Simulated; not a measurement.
## Levels of theory for the phonons of LiBe (Pm-3m)

Aim: how much do the phonons of LiBe (Pm-3m) hang on the functional and the potentials, and what does each cost?

Method: DFT PBEsol, scalar-relativistic, plane waves, PAW, in the first sound run; inputs show where later runs differ.

Report form: the programs' logs are mostly left out.

**1. The starting structure**

Symmetry: Pm-3m, No. 221, cubic system. Conventional cell: a = 2.811 Å, b = 2.811 Å, c = 2.811 Å, α = 90.00°, β = 90.00°, γ = 90.00°. Nearest to Li lie 8 Be at 2.43 Å. Nearest to Be lie 8 Li at 2.43 Å. Farther neighbours are not listed.

**2. Bringing the structure to rest**

Harmonic phonons are second derivatives at a point where the forces vanish, and they are wanted at zero stress, so atoms and cell are relaxed first.

input.yaml

```yaml
crystal:
  lattice:
    - [2.811153, 0.0, 0.0]
    - [0.0, 2.811153, 0.0]
    - [0.0, 0.0, 2.811153]
  atoms:
    - { symbol: Li, position: [0.0, 0.0, 0.0] }
    - { symbol: Be, position: [0.5, 0.5, 0.5] }
kpoints:
  mp_grid: { grid: [14, 14, 14] }
hamiltonian:
  xc: pbesol
scf:
  occupations: { method: gaussian, width: 0.1 }
output:
  forces: true
  stress: true
  eigenvalues: true
relax:
  adjacent_minimum: "off"
  f_tol: 0.005
  max_steps: 80
  cell: { stress_tol: 0.05 }
```

On the command line:

```console
$ dft run input.yaml --threads 4 --pin off --max-ram 7168MiB --backend cpu --events-out ev --progress --plain --runs-dir out
```

Elapsed: 1.4 s, on 4 threads of Arm Neoverse V2, shared host; peak memory 0.29 GiB; 4.5 s of CPU time.

The steps of the relaxation:

```
step  energy less that of the first step (eV)  largest force component (eV/Å)  pressure (GPa)  volume (Å³)
   1                                   0.0000                          0.0000           -0.36        22.22
   2                                  -0.0002                          0.0000           -0.10        22.10
   3                                  -0.0002                          0.0000            0.00        22.05
  4*                                  -0.0002                          0.0000            0.00        22.05
```

Relaxation steps marked * repeat the geometry before them on a plane-wave basis chosen anew for their cell, so energy and pressure can jump there.

Forces are held to the 48 operations that the run works with; a distortion that breaks them can't arise in this run.

```
conventional cell, symmetrised  before  after  change
                         a (Å)   2.811  2.804  -0.2 %
                         b (Å)   2.811  2.804  -0.2 %
                         c (Å)   2.811  2.804  -0.2 %
              volume (Å³/atom)   11.11  11.03  -0.7 %
```

Final coordinates:

```
Li Be
1.0
     2.80430    0.00000    0.00000
     0.00000    2.80430    0.00000
     0.00000    0.00000    2.80430
Li Be
1 1
Direct
  0.00000 0.00000 0.00000
  0.50000 0.50000 0.50000
```

Numbers from this step:

```
pressure          : 1.41e-4 GPa
volume per atom   : 11.03 Å³
gap on the k-mesh : 0 eV
```

In this step the volume went from 11.11 to 11.03 Å³/atom.

**3. Relaxing to small forces for the phonons**

Phonons need a cell at rest on their own settings, so the relaxation is repeated with tight tolerances on forces and stress on the k mesh and occupations of the first response run.

input.yaml

```yaml
crystal:
  lattice:
    - [2.8043047116, 0.0, 0.0]
    - [0.0, 2.8043047116, 0.0]
    - [0.0, 0.0, 2.8043047116]
  atoms:
    - { symbol: Li, position: [0.0, 0.0, 0.0] }
    - { symbol: Be, position: [0.5, 0.5, 0.5] }
kpoints:
  mp_grid: { grid: [16, 16, 16] }
hamiltonian:
  xc: pbesol
scf:
  occupations: { method: methfessel_paxton, width: 0.2 }
output:
  forces: true
  stress: true
  eigenvalues: true
relax:
  adjacent_minimum: "off"
  f_tol: 0.001
  max_steps: 60
  cell: { stress_tol: 0.01 }
```

Elapsed: 1.7 s, on 4 threads; peak memory 0.31 GiB.

Little changed from the start: no atom moved by 0.005 Å and no cell edge by 0.1 %.

Numbers from this step:

```yaml
pressure: -1.76e-4 GPa
volume_per_atom: 11.00 Å³
```

The forces vanish by symmetry and the pressure is 0.000 GPa, within the tolerances set. The cell now holds 11.00 Å³/atom.

**4. Phonons at this level, cutoff 420 eV, task phonons by linear response**

Phonons at the base level, against which the other rungs are read.

input.yaml

```yaml
crystal:
  lattice:
    - [2.8019877479, 0.0, 0.0]
    - [0.0, 2.8019877479, 0.0]
    - [0.0, 0.0, 2.8019877479]
  atoms:
    - { symbol: Li, position: [0.0, 0.0, 0.0] }
    - { symbol: Be, position: [0.5, 0.5, 0.5] }
kpoints:
  mp_grid: { grid: [16, 16, 16] }
hamiltonian:
  xc: pbesol
scf:
  occupations: { method: methfessel_paxton, width: 0.2 }
output:
  eigenvalues: true
phonons:
  method: dfpt
  qmesh: [2, 2, 2]
  temperatures: { t_max: 1000, t_step: 50 }
  qpath:
    path:
      - [[0.0, 0.0, 0.0], [0.0, 0.5, 0.0], [0.5, 0.5, 0.0], [0.0, 0.0, 0.0], [0.5, 0.5, 0.5], [0.0, 0.5, 0.0]]
      - [[0.5, 0.5, 0.5], [0.5, 0.5, 0.0]]
    npoints: 10
```

Wall time 11 s (4 threads); peak memory 0.52 GiB; 39 s of CPU time.

This step gave:

| Property | Result |
| --- | --- |
| sum-rule residual before enforcement | 9.31e-5 eV/Å² |
| lowest frequency on the path | -91.48 cm⁻¹ |
| point group | m-3m |
| highest frequency on the path or at a solved wavevector | 560.3 cm⁻¹ |
| highest optical mode at the zone centre (no LO-TO term) | 560.2 cm⁻¹ |
| lowest optical zone-centre mode | 560.2 cm⁻¹ |
| lowest mode on the q mesh (acoustic modes at Γ apart) | -91.48 cm⁻¹ |

Patterns of degenerate modes are one choice out of their space. The modes at Γ (shares of kinetic energy by element, %):

```
mode  frequency (cm⁻¹)  symmetry  Li %  Be %
   1               0.0  acoustic    44    56
   2               0.0  acoustic    44    56
   3               0.0  acoustic    44    56
   4             560.2       T1u    56    44
   5             560.2       T1u    56    44
   6             560.2       T1u    56    44
```

Displacements in mode 6 (560.2 cm⁻¹), the largest set to 1:
```
Li1  1.00  0.00  0.00
Be2 -0.77  0.00  0.00
```

Interpolated from a 2×2×2 q mesh, rough between the solved points. Phonon branches along the path, in cm⁻¹:

```
    point  branch 1  branch 2  branch 3  branch 4  branch 5  branch 6
        Γ         0         0         0       560       560       560
  halfway       111       229       229       507       525       525
        X       159       394       394       432       432       447
  halfway        56       238       414       420       496       515
        M       -92       -92       409       433       544       544
  halfway       -64       301       304       447       498       544
        Γ         0         0         0       560       560       560
  halfway       212       212       311       463       516       516
        R       286       286       286       503       503       503
  halfway       123       265       348       457       500       528
        X       159       394       394       432       432       447
jump to R       286       286       286       503       503       503
  halfway       179       179       367       458       528       528
        M       -92       -92       409       433       544       544
```

Acoustic zeros apart, the lowest mode solved is imaginary, 91.5i cm⁻¹, so the energy falls along it.

**5. Relaxation at the next level, cutoff 420 eV, level LDA, PAW**

LDA is the simplest rung. It overbinds, so a smaller cell is to be expected. The cell is relaxed at this level first, starting from the base cell; the level goes from PBEsol, PAW to LDA, PAW.

This step: DFT LDA, scalar-relativistic, plane waves, PAW.

input.yaml, the sections that differ from step 4:

```yaml
hamiltonian:
  xc: lda
output:
  forces: true
  stress: true
  eigenvalues: true
relax:
  adjacent_minimum: "off"
  f_tol: 0.001
  max_steps: 60
  cell: { stress_tol: 0.01 }
# crystal, kpoints, scf: as in step 4
# phonons: removed
```

Run time: 2.6 s. Hardware: 4 threads; peak memory 0.31 GiB; 7.6 s of CPU time.

Relaxation path:

```
step  energy less that of the first step (eV)  largest force component (eV/Å)  pressure (GPa)  volume (Å³)
   1                                   0.0000                          0.0000           -2.44        22.00
   2                                  -0.0076                          0.0000           -0.76        21.25
   3                                  -0.0084                          0.0000            0.05        20.93
   4                                  -0.0084                          0.0000            0.00        20.95
  5*                                  -0.0083                          0.0000            0.00        20.95
```

Relaxation steps marked * repeat the geometry before them on a plane-wave basis chosen anew for their cell, so energy and pressure can jump there.

The run keeps the 48 symmetry operations that it works with, so distortions that break them were not tested.

```
conventional cell, symmetrised  before  after  change
                         a (Å)   2.802  2.757  -1.6 %
                         b (Å)   2.802  2.757  -1.6 %
                         c (Å)   2.802  2.757  -1.6 %
              volume (Å³/atom)   11.00  10.48  -4.8 %
```

Final coordinates:

```
Li Be
1.0
     2.75674    0.00000    0.00000
     0.00000    2.75674    0.00000
     0.00000    0.00000    2.75674
Li Be
1 1
Cartesian
  0.0000 0.0000 0.0000
  1.3784 1.3784 1.3784
```

Numbers from this step:

```yaml
pressure: -0.002036 GPa
volume_per_atom: 10.48 Å³
```

The volume is 10.48 Å³/atom, -4.8 % against the base level.

The cell shrank by 4.8 % in volume.

**6. Phonons at this level, cutoff 420 eV, task phonons by linear response (run 2)**

Phonons at this level's own cell.

input.yaml

```yaml
crystal:
  lattice:
    - [2.7567433738, 0.0, 0.0]
    - [0.0, 2.7567433738, 0.0]
    - [0.0, 0.0, 2.7567433738]
  atoms:
    - { symbol: Li, position: [0.0, 0.0, 0.0] }
    - { symbol: Be, position: [0.5, 0.5, 0.5] }
kpoints:
  mp_grid: { grid: [16, 16, 16] }
hamiltonian:
  xc: lda
scf:
  occupations: { method: methfessel_paxton, width: 0.2 }
output:
  eigenvalues: true
phonons:
  method: dfpt
  qmesh: [2, 2, 2]
  temperatures: { t_max: 1000, t_step: 50 }
  qpath:
    path:
      - [[0.0, 0.0, 0.0], [0.0, 0.5, 0.0], [0.5, 0.5, 0.0], [0.0, 0.0, 0.0], [0.5, 0.5, 0.5], [0.0, 0.5, 0.0]]
      - [[0.5, 0.5, 0.5], [0.5, 0.5, 0.0]]
    npoints: 10
```

Elapsed: 10 s, on 4 threads; peak memory 0.49 GiB; 38 s of CPU time.

Patterns of degenerate modes are one choice out of their space. The modes at Γ (shares of kinetic energy by element, %):

```
mode  frequency (cm⁻¹)  symmetry  Li %  Be %
   1               0.0  acoustic    44    56
   2               0.0  acoustic    44    56
   3               0.0  acoustic    44    56
   4             579.4       T1u    56    44
   5             579.4       T1u    56    44
   6             579.4       T1u    56    44
```

The highest optical mode at the zone centre (no LO-TO term) is 579.4 cm⁻¹, +19.1 cm⁻¹ against the base run, at a volume -4.8 % from the base. Acoustic zeros apart, the lowest mode solved is imaginary, 78.0i cm⁻¹, so the energy falls along it.

**7. Relaxation at the next level, cutoff 420 eV, level PBE, PAW**

PBE is the common GGA; it tends to give cells a little large. The cell is relaxed at this level first, starting from the base cell; the level goes from PBEsol, PAW to PBE, PAW.

This step: DFT PBE, scalar-relativistic, plane waves, PAW.

input.yaml, the sections that differ from step 6:

```yaml
crystal:
  lattice:
    - [2.8019877479, 0.0, 0.0]
    - [0.0, 2.8019877479, 0.0]
    - [0.0, 0.0, 2.8019877479]
  atoms:
    - { symbol: Li, position: [0.0, 0.0, 0.0] }
    - { symbol: Be, position: [0.5, 0.5, 0.5] }
hamiltonian:
  xc: pbe
output:
  forces: true
  stress: true
  eigenvalues: true
relax:
  adjacent_minimum: "off"
  f_tol: 0.001
  max_steps: 60
  cell: { stress_tol: 0.01 }
# kpoints, scf: as in step 6
# phonons: removed
```

The job ended after 1.7 s (4 threads; peak memory 0.31 GiB).

Step by step:

```
step  energy less that of the first step (eV)  largest force component (eV/Å)  pressure (GPa)  volume (Å³)
   1                                   0.0000                          0.0000            0.67        22.00
   2                                  -0.0005                          0.0000            0.19        22.21
   3                                  -0.0006                          0.0000            0.00        22.29
  4*                                  -0.0006                          0.0000            0.00        22.29
```

Relaxation steps marked * repeat the geometry before them on a plane-wave basis chosen anew for their cell, so energy and pressure can jump there.

The run keeps the 48 symmetry operations that it works with, so distortions that break them were not tested.

```
conventional cell, symmetrised  before  after  change
                         a (Å)   2.802  2.814  +0.4 %
                         b (Å)   2.802  2.814  +0.4 %
                         c (Å)   2.802  2.814  +0.4 %
              volume (Å³/atom)   11.00  11.15  +1.3 %
```

Final coordinates:

```cif
data_structure
_symmetry_space_group_name_H-M 'P 1'
_symmetry_Int_Tables_number 1
_cell_length_a 2.8144
_cell_length_b 2.8144
_cell_length_c 2.8144
_cell_angle_alpha 90.000
_cell_angle_beta 90.000
_cell_angle_gamma 90.000
_cell_volume 22.29
loop_
_atom_site_label
_atom_site_type_symbol
_atom_site_fract_x
_atom_site_fract_y
_atom_site_fract_z
_atom_site_occupancy
Li1 Li 0.00000 0.00000 0.00000 1
Be2 Be 0.50000 0.50000 0.50000 1
```

The volume is 11.15 Å³/atom, +1.3 % against the base level.

The cell grew by 1.3 % in volume.

**8. Phonons at this level, cutoff 420 eV, task phonons by linear response (run 3)**

input.yaml

```yaml
crystal:
  lattice:
    - [2.8143984678, 0.0, 0.0]
    - [0.0, 2.8143984678, 0.0]
    - [0.0, 0.0, 2.8143984678]
  atoms:
    - { symbol: Li, position: [0.0, 0.0, 0.0] }
    - { symbol: Be, position: [0.5, 0.5, 0.5] }
kpoints:
  mp_grid: { grid: [16, 16, 16] }
hamiltonian:
  xc: pbe
scf:
  occupations: { method: methfessel_paxton, width: 0.2 }
output:
  eigenvalues: true
phonons:
  method: dfpt
  qmesh: [2, 2, 2]
  temperatures: { t_max: 1000, t_step: 50 }
  qpath:
    path:
      - [[0.0, 0.0, 0.0], [0.0, 0.5, 0.0], [0.5, 0.5, 0.0], [0.0, 0.0, 0.0], [0.5, 0.5, 0.5], [0.0, 0.5, 0.0]]
      - [[0.5, 0.5, 0.5], [0.5, 0.5, 0.0]]
    npoints: 10
```

The job ended after 11 s (4 threads; peak memory 0.52 GiB; 39 s of CPU time).

The highest optical mode at the zone centre (no LO-TO term) is 551.4 cm⁻¹, -8.9 cm⁻¹ against the base run, at a volume +1.3 % from the base. Acoustic zeros apart, the lowest mode solved is imaginary, 103.9i cm⁻¹, so the energy falls along it.

**9. Relaxation at the next level, cutoff 420 eV, level PBE+D4, PAW**

PBE is the common GGA; it tends to give cells a little large. A dispersion correction is added, which pulls weakly bound parts together and so changes the cell and the soft modes. The cell is relaxed at this level first, starting from the base cell; the level goes from PBEsol, PAW to PBE+D4, PAW. More than one thing changes, so a shift can't be laid on one alone.

This step: DFT PBE+D4, scalar-relativistic, plane waves, PAW.

input.yaml, the sections that differ from step 8:

```yaml
crystal:
  lattice:
    - [2.8019877479, 0.0, 0.0]
    - [0.0, 2.8019877479, 0.0]
    - [0.0, 0.0, 2.8019877479]
  atoms:
    - { symbol: Li, position: [0.0, 0.0, 0.0] }
    - { symbol: Be, position: [0.5, 0.5, 0.5] }
hamiltonian:
  xc: pbe
  dispersion: d4
output:
  forces: true
  stress: true
  eigenvalues: true
relax:
  adjacent_minimum: "off"
  f_tol: 0.001
  max_steps: 60
  cell: { stress_tol: 0.01 }
# kpoints, scf: as in step 8
# phonons: removed
```

Wall time 2.1 s (4 threads); peak memory 0.32 GiB.

Step by step:

```
step  energy less that of the first step (eV)  largest force component (eV/Å)  pressure (GPa)  volume (Å³)
   1                                   0.0000                          0.0000           -0.24        22.00
   2                                  -0.0001                          0.0000           -0.07        21.93
   3                                  -0.0001                          0.0000            0.00        21.89
  4*                                  -0.0001                          0.0000            0.00        21.89
```

Relaxation steps marked * repeat the geometry before them on a plane-wave basis chosen anew for their cell, so energy and pressure can jump there.

The run keeps the 48 symmetry operations that it works with, so distortions that break them were not tested.

```
conventional cell, symmetrised  before  after  change
                         a (Å)   2.802  2.798  -0.2 %
                         b (Å)   2.802  2.798  -0.2 %
                         c (Å)   2.802  2.798  -0.2 %
              volume (Å³/atom)   11.00  10.95  -0.5 %
```

The relaxed structure:

```xyz
2
Lattice="2.7975 0.0000 0.0000 0.0000 2.7975 0.0000 0.0000 0.0000 2.7975" Properties=species:S:1:pos:R:3 pbc="T T T"
Li    0.0000    0.0000    0.0000
Be    1.3988    1.3988    1.3988
```

The volume is 10.95 Å³/atom, -0.5 % against the base level.

The cell shrank by 0.5 % in volume.

**10. Phonons at this level, cutoff 420 eV, task phonons by linear response (run 4)**

input.yaml, the sections that differ from step 9:

```yaml
crystal:
  lattice:
    - [2.7975365126, 0.0, 0.0]
    - [0.0, 2.7975365126, 0.0]
    - [0.0, 0.0, 2.7975365126]
  atoms:
    - { symbol: Li, position: [0.0, 0.0, 0.0] }
    - { symbol: Be, position: [0.5, 0.5, 0.5] }
output:
  eigenvalues: true
phonons:
  method: dfpt
  qmesh: [2, 2, 2]
  temperatures: { t_max: 1000, t_step: 50 }
  qpath:
    path:
      - [[0.0, 0.0, 0.0], [0.0, 0.5, 0.0], [0.5, 0.5, 0.0], [0.0, 0.0, 0.0], [0.5, 0.5, 0.5], [0.0, 0.5, 0.0]]
      - [[0.5, 0.5, 0.5], [0.5, 0.5, 0.0]]
    npoints: 10
# kpoints, hamiltonian, scf: as in step 9
# relax: removed
```

Wall time 14 s (4 threads); peak memory 0.52 GiB.

The highest optical mode at the zone centre (no LO-TO term) is 561.6 cm⁻¹, +1.4 cm⁻¹ against the base run, at a volume -0.5 % from the base. Acoustic zeros apart, the lowest mode solved is imaginary, 95.9i cm⁻¹, so the energy falls along it.

(Continued in part 2 of 2.)

[Logs are printed without paths, hosts, clocks, repeated set-up lines and the standing remarks that a program may print on its own settings, such as how far it seeks lower states.]

[Hosts, paths, dates, database ids (printed as entryN), source tags and the programs' standing remarks are cut or masked in the printed files.]
